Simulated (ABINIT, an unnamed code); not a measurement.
## KCl (Pm-3m): G0W0 on several meshes in ABINIT

Wanted: mesh dependence and cost of G0W0 for KCl (Pm-3m).

Main program and level: ABINIT 10.8.3; LDA and many-body steps on it, plane waves.

## Step 1: Set-up

The structure is cubic, space group Pm-3m (No. 221). The conventional cell has a = 3.839 Å, b = 3.839 Å, c = 3.839 Å, α = 90.00°, β = 90.00°, γ = 90.00°. Nearest to K lie 8 Cl at 3.32 Å. Nearest to Cl lie 8 K at 3.32 Å. Farther neighbours and most contacts between anions are not listed.

The cell and positions are those that the Materials Project relaxed with its own functionals (PBE, PBE+U or r2SCAN), kept fixed. This is not the form that KCl usually takes at ambient conditions.

## Step 2: Empty states on the mesh, 4×4×4 mesh, 184 bands

This step: ABINIT 10.8.3; DFT, LDA, plane waves, norm-conserving pseudopotentials.

The sums over transitions need many empty states on a uniform mesh; this step solves for them.

The input, run.abi:

```
acell 3*1.0 Angstrom
rprim 
  3.839196000000 0.000000000000 0.000000000000
  0.000000000000 3.839196000000 0.000000000000
  0.000000000000 0.000000000000 3.839196000000
ntypat 2
znucl 19 17
natom 2
typat 1 2
xred 
  0.000000000000 0.000000000000 0.000000000000
  0.500000000000 0.500000000000 0.500000000000
pp_dirpath "pseudos"
pseudos "K.upf, Cl.upf"
ecut 32
ngkpt 4 4 4
nshiftk 1
shiftk 0 0 0
kptopt 1
chksymbreak 0
irdden 1
istwfk *1
nband 184
prtvol 0
optdriver 6
gwr_task "HDIAGO"
paral_kgb 0
occopt 1
indata_prefix "in"
outdata_prefix "out"
tmpdata_prefix "tmp"
```

Run with:

```sh
$ OMP_NUM_THREADS=1 mpirun -n 4 abinit run.abi > log
```

Numbers of over 12 decimals in the logs are rounded to 6 here.

The program printed:

```text
.Version 10.8.3 of ABINIT. v10.8.2 released Aug 2026.

 Symmetries : space group Pm -3 m (#221); Bravais cP (primitive cubic)
[... echo of the input left out ...]
== DATASET  1 ==================================================================
-   mpi_nproc: 4, omp_nthreads: 1 (-1 if OMP is not activated)

--- !DatasetInfo
iteration_state: {dtset: 1, }
dimensions: {natom: 2, nkpt: 10, mband: 184, nsppol: 1, nspinor: 1, nspden: 1, mpw: 3362, }
cutoff_energies: {ecut:  32.0, pawecutdg:  -1.0, }
[...]
Indirect band gap semiconductor
 Fundamental gap:     4.364 (eV)
   VBM:     0.708 (eV) at k: [ 5.0000E-01,  5.0000E-01,  0.0000E+00]
   CBM:     5.072 (eV) at k: [ 0.0000E+00,  0.0000E+00,  0.0000E+00]
 Direct gap:         4.575 (eV) at k: [ 0.0000E+00,  0.0000E+00,  0.0000E+00]

== END DATASET(S) ==============================================================
================================================================================

 -outvars: echo values of variables after computation  --------
           etotal      0.0000000000E+00
            nband         184
             nkpt          10
          spgroup         221
 [... the other variables as echoed above ...]

 Calculation completed.
```

The job ended after 80 s (4 MPI ranks of Arm Neoverse V1, shared host; peak memory 2.6 GiB).

This step gave:

- gap: 4.364 eV
- k of the valence top: 0.5, 0.5, 0
- k of the conduction bottom: 0, 0, 0
- least direct gap: 4.575 eV
- k points computed: 10
- lowest point of the top converged band, above the valence top: 109.9681 eV

On this mesh the gap is 4.364 eV.

The density comes from a self-consistent run that is not shown.

## Step 3: Screening, 4×4×4 mesh, 76 bands, screening to 141.5 eV

The RPA dielectric matrix is built and inverted for each q.

This step: RPA screening on LDA, plane waves, norm-conserving pseudopotentials.

Edit run.abi of step 2 so:

```diff
@@ -20,10 +20,11 @@
 chksymbreak 0
-irdden 1
 istwfk *1
-nband 184
-prtvol 0
-optdriver 6
-gwr_task "HDIAGO"
-paral_kgb 0
 occopt 1
+irdwfk 1
+optdriver 3
+nband 76
+ecuteps 5.2
+inclvkb 2
+awtr 1
+symchi 1
 indata_prefix "in"
```

The program printed:

```text
.Version 10.8.3 of ABINIT. v10.8.2 released Aug 2026.

 Symmetries : space group Pm -3 m (#221); Bravais cP (primitive cubic)
[... echo of the input left out ...]
== DATASET  1 ==================================================================
-   mpi_nproc: 4, omp_nthreads: 1 (-1 if OMP is not activated)

--- !DatasetInfo
iteration_state: {dtset: 1, }
dimensions: {natom: 2, nkpt: 10, mband: 76, nsppol: 1, nspinor: 1, nspden: 1, mpw: 3362, }
cutoff_energies: {ecut:  32.0, pawecutdg:  -1.0, }
electrons: {nelect:   1.60000000E+01, charge:   0.00000000E+00, occopt:   1.00000000E+00, tsmear:   1.00000000E-02, }

 SCREENING: Calculation of the susceptibility and dielectric matrices

 Based on a program developped by R.W. Godby, V. Olevano, G. Onida, and L. Reining.
 Incorporated in ABINIT by V. Olevano, G.-M. Rignanese, and M. Torrent.
.Using double precision arithmetic ; gwpc =  8

[... cell and pseudopotentials left out ...]
--------------------------------------------------------------------------------

 ==== K-mesh for the wavefunctions ====
 Number of points in the irreducible wedge :    10
[... list of points left out ...]
 Together with 48 symmetry operations and time-reversal symmetry
 yields    64 points in the full Brillouin Zone.

 ==== Q-mesh for the screening function ====
 Number of points in the irreducible wedge :    10
[... list of points left out ...]
 Together with 48 symmetry operations and time-reversal symmetry
 yields    64 points in the full Brillouin Zone.

 setmesh: FFT mesh size selected  =    25x   25x   25
          total number of points  =        15625

 vcoul_init : cutoff-mode = AUXILIARY_FUNCTION
 q-points for optical limit:   1
     1)      0.000010    0.000020    0.000030

- screening: taking advantage of time-reversal symmetry
- Maximum band index for partially occupied states nbvw = 8
- Remaining bands to be divided among processors   nbcw = 68
- Number of bands treated by each node ~17

 Number of electrons calculated from density =   16.0000; Expected =   16.0000
 average of density, n =  0.041899
 r_s =    1.7861
 omega_plasma =   19.7450 [eV]

 calculating chi0 at frequencies [eV] :
  1    0.000000E+00    0.000000E+00
  2    0.000000E+00    1.974499E+01

--------------------------------------------------------------------------------
  q-point number  1        q = ( 0.000000, 0.000000, 0.000000) [r.l.u.]
--------------------------------------------------------------------------------
[... chi0 elements left out ...]
 For q-point:  0.000010 0.000020 0.000030
  dielectric constant =   2.5331
  dielectric constant without local fields =   2.9833

  Average fulfillment of the sum rule on Im[epsilon] for q-point    1 :     64.67  [%]
[... wings left out ...]
  q-point number  2        q = ( 0.250000, 0.000000, 0.000000) [r.l.u.]
--------------------------------------------------------------------------------
[... chi0 elements left out ...]
  Average fulfillment of the sum rule on Im[epsilon] for q-point    2 :     75.01  [%]

 [... 8 further q-points ...]
```

It took 14 s on 4 MPI ranks; peak memory 0.61 GiB; 55 s of CPU time.

This step gave:

```yaml
eps_infinity_with_local_fields_on_this_mesh_along_the_program_s_q_direction: 2.533
the_same_without_local_fields: 2.983
plasma_frequency: 19.75 eV
plane_waves_in_the_screening_matrix: 203
```

Local fields lower ε∞ by 15 %. On a Γ-centred mesh this coarse the value itself is usually too large, while a short band sum pulls it down.

## Step 4: 4×4×4

The self-energy is evaluated for the states that the input lists, and the levels follow from it, in one-shot runs by the linearised quasiparticle equation.

This step: G0W0 on LDA, plane waves, norm-conserving pseudopotentials.

Edit run.abi of step 3 so:

```diff
@@ -23,8 +23,17 @@
 irdwfk 1
-optdriver 3
+optdriver 4
 nband 76
+gwcalctyp 0
+ecutsigx 32
+symsigma 1
+nkptgw 2
+kptgw 
+  0.5000000000 0.5000000000 0.0000000000
+  0.0000000000 0.0000000000 0.0000000000
+bdgw 
+  6 10
+  6 11
 ecuteps 5.2
-inclvkb 2
-awtr 1
-symchi 1
+irdscr 1
+ppmodel 1
 indata_prefix "in"
```

The program printed:

```text
.Version 10.8.3 of ABINIT. v10.8.2 released Aug 2026.

 Symmetries : space group Pm -3 m (#221); Bravais cP (primitive cubic)
[... echo of the input left out ...]
== DATASET  1 ==================================================================
-   mpi_nproc: 4, omp_nthreads: 1 (-1 if OMP is not activated)

--- !DatasetInfo
iteration_state: {dtset: 1, }
dimensions: {natom: 2, nkpt: 10, mband: 76, nsppol: 1, nspinor: 1, nspden: 1, mpw: 3362, }
cutoff_energies: {ecut:  32.0, pawecutdg:  -1.0, }
electrons: {nelect:   1.60000000E+01, charge:   0.00000000E+00, occopt:   1.00000000E+00, tsmear:   1.00000000E-02, }

 SIGMA: Calculation of the GW corrections

 Based on a program developped by R.W. Godby, V. Olevano, G. Onida, and L. Reining.
 Incorporated in ABINIT by V. Olevano, G.-M. Rignanese, and M. Torrent.
.Using double precision arithmetic ; gwpc =  8

[... cell and pseudopotentials left out ...]
--------------------------------------------------------------------------------

 ==== K-mesh for the wavefunctions ====
 Number of points in the irreducible wedge :    10
[... list of points left out ...]
 Together with 48 symmetry operations and time-reversal symmetry
 yields    64 points in the full Brillouin Zone.

 ==== Q-mesh for screening function ====
 Number of points in the irreducible wedge :    10
[... list of points left out ...]
 Together with 48 symmetry operations and time-reversal symmetry
 yields    64 points in the full Brillouin Zone.

 vcoul_init : cutoff-mode = AUXILIARY_FUNCTION
 q-points for optical limit:   1
     1)      0.000010    0.000020    0.000030
 setmesh: FFT mesh size selected  =    40x   40x   40
          total number of points  =        64000

 Number of electrons calculated from density =   16.0000; Expected =   16.0000
 average of density, n =  0.041899
 r_s =    1.7861
 omega_plasma =   19.7450 [eV]

 === KS Band Gaps ===
  >>>> For spin  1
   Minimum direct gap =   4.5754 [eV], located at k-point      :   0.0000  0.0000  0.0000
   Fundamental gap    =   4.3641 [eV], Top of valence bands at :   0.5000  0.5000  0.0000
                                       Bottom of conduction at :   0.0000  0.0000  0.0000
 SIGMA fundamental parameters:
 PLASMON POLE MODEL  1
 number of plane-waves for SigmaX                 3287
 number of plane-waves for SigmaC and W            203
 number of plane-waves for wavefunctions          3287
 number of bands                                    76
 number of independent spin polarizations            1
 number of spinorial components                      1
 number of k-points in IBZ                          10
 number of q-points in IBZ                          10
 number of symmetry operations                      48
 number of k-points in BZ                           64
 number of q-points in BZ                           64
 number of frequencies for dSigma/dE                 9
 frequency step for dSigma/dE [eV]                0.25
 number of omega for Sigma on real axis              0
 max omega for Sigma on real axis  [eV]           0.00
 zcut for avoiding poles [eV]                     0.10

 EPSILON^-1 parameters (SCR file):
 dimension of the eps^-1 matrix on file            203
 dimension of the eps^-1 matrix used               203
 number of plane-waves for wavefunctions          3287
 number of bands                                    76
 number of q-points in IBZ                          10
 number of frequencies                               2
 number of real frequencies                          1
 number of imag frequencies                          1

 matrix elements of self-energy operator (all in [eV])

 Perturbative Calculation

--- !SelfEnergy_ee
iteration_state: {dtset: 1, }
kpoint     : [   0.500,    0.500,    0.000, ]
spin       : 1
KS_gap     :    5.807
QP_gap     :    9.162
Delta_QP_KS:    3.355
data: !SigmaeeData |
     Band     E0 <VxcDFT>   SigX SigC(E0)      Z dSigC/dE  Sig(E)    E-E0       E
        6  -0.527 -13.141 -17.932   2.421   0.799  -0.252 -15.034  -1.893  -2.420
        7  -0.527 -13.141 -17.932   2.421   0.799  -0.252 -15.034  -1.893  -2.420
        8   0.708 -14.212 -18.713   2.283   0.801  -0.249 -15.988  -1.775  -1.067
        9   6.515  -8.500  -3.630  -3.040   0.863  -0.158  -6.920   1.580   8.095
       10   7.678  -9.675  -4.394  -3.100   0.859  -0.165  -7.802   1.872   9.551

--- !SelfEnergy_ee
iteration_state: {dtset: 1, }
kpoint     : [   0.000,    0.000,    0.000, ]
spin       : 1
KS_gap     :    4.575
QP_gap     :    7.637
Delta_QP_KS:    3.062
data: !SigmaeeData |
     Band     E0 <VxcDFT>   SigX SigC(E0)      Z dSigC/dE  Sig(E)    E-E0       E
        6   0.497 -14.027 -18.565   2.296   0.801  -0.249 -15.822  -1.795  -1.298
        7   0.497 -14.027 -18.565   2.296   0.801  -0.249 -15.822  -1.795  -1.298
        8   0.497 -14.027 -18.565   2.296   0.801  -0.249 -15.822  -1.795  -1.298
        9   5.072  -8.504  -3.956  -3.074   0.860  -0.163  -7.237   1.267   6.339
       10   6.950  -8.940  -3.847  -3.014   0.863  -0.159  -7.147   1.792   8.743
       11   6.950  -8.940  -3.847  -3.014   0.863  -0.159  -7.147   1.792   8.743

== END DATASET(S) ==============================================================
================================================================================

 -outvars: echo values of variables after computation  --------
           etotal      0.0000000000E+00
            nband          76
             nkpt          10
          spgroup         221
 [... the other variables as echoed above ...]

 Calculation completed.
```

It took 8.5 s on 4 MPI ranks; peak memory 0.65 GiB; 34 s of CPU time.

This step gave:

- G0W0 gap on the points computed: 7.406 eV
- starting gap on the mesh: 4.364 eV
- k of the valence top: 0.5, 0.5, 0
- k of the conduction bottom: 0, 0, 0
- Z at the valence top: 0.801
- Z at the conduction bottom: 0.86
- least direct G0W0 gap on the computed points: 7.637 eV

The gap on the mesh goes from 4.36 eV to 7.41 eV, a correction of +3.04 eV.

## Step 5: Empty states on the mesh, 2×2×2 mesh, 82 bands

This step: DFT, LDA, plane waves, norm-conserving pseudopotentials.

Edit run.abi of step 4 so:

```diff
@@ -15,3 +15,3 @@
 ecut 32
-ngkpt 4 4 4
+ngkpt 2 2 2
 nshiftk 1
@@ -20,20 +20,10 @@
 chksymbreak 0
+iscf -2
+irdden 1
 istwfk *1
-occopt 1
-irdwfk 1
-optdriver 4
-nband 76
-gwcalctyp 0
-ecutsigx 32
-symsigma 1
-nkptgw 2
-kptgw 
-  0.5000000000 0.5000000000 0.0000000000
-  0.0000000000 0.0000000000 0.0000000000
-bdgw 
-  6 10
-  6 11
-ecuteps 5.2
-irdscr 1
-ppmodel 1
+nband 82
+nbdbuf 6
+tolwfr 1e-09
+nstep 60
+prtvol 0
 indata_prefix "in"
```

The program printed:

```text
.Version 10.8.3 of ABINIT. v10.8.2 released Aug 2026.

 Symmetries : space group Pm -3 m (#221); Bravais cP (primitive cubic)
[... echo of the input left out ...]
== DATASET  1 ==================================================================
-   mpi_nproc: 4, omp_nthreads: 1 (-1 if OMP is not activated)

--- !DatasetInfo
iteration_state: {dtset: 1, }
dimensions: {natom: 2, nkpt: 4, mband: 82, nsppol: 1, nspinor: 1, nspden: 1, mpw: 3362, }
cutoff_energies: {ecut:  32.0, pawecutdg:  -1.0, }
[...]
1.86330    1.89063    2.01720    2.04940    2.04940    2.04940    2.07834    2.07834
   2.07834    2.13878    2.13878    2.13878    2.14541    2.14541    2.14541    2.18797
   2.18809    2.20236
 prteigrs : prtvol=0 or 1, do not print more k-points.

== END DATASET(S) ==============================================================
================================================================================

 -outvars: echo values of variables after computation  --------
            nband          82
             nkpt           4
          spgroup         221
 [... the other variables as echoed above ...]

 Calculation completed.
```

It took 11 s on 4 MPI ranks; peak memory 0.27 GiB; 42 s of CPU time.

Numbers from this step:

```yaml
gap: 4.364 eV
k_of_the_valence_top: 0.5, 0.5, 0
k_of_the_conduction_bottom: 0, 0, 0
least_direct_gap: 4.575 eV
k_points_computed: 4
lowest_point_of_the_top_converged_band_above_the_valence_top: 57.4914 eV
```

On this mesh the gap is 4.364 eV.

(Part 1 of 2 ends here.)

[Paths, hosts, dates, memory and timing lines, banners, echoed tables and standing remarks are left out of the program output.]

[Logs are printed without paths, hosts, clocks, repeated set-up lines and the standing remarks that a program may print on its own settings, such as how far it seeks lower states.]

[Runs of the session that timed out or met a known fault of the program may be left out.]

[Hosts, paths, dates, database ids (printed as entryN), source tags and the programs' standing remarks are cut or masked in the printed files.]

[G0W0 gaps are taken among the corrected bands and points alone; a level outside them can change the order at an edge.]

[Where the unnamed code stands beside ABINIT at settings called matched, ABINIT's density can come from a denser mesh and the files from another edition; pairs whose starting gaps differed by over 0.03 eV were left out, so agreement reads better than it is.]
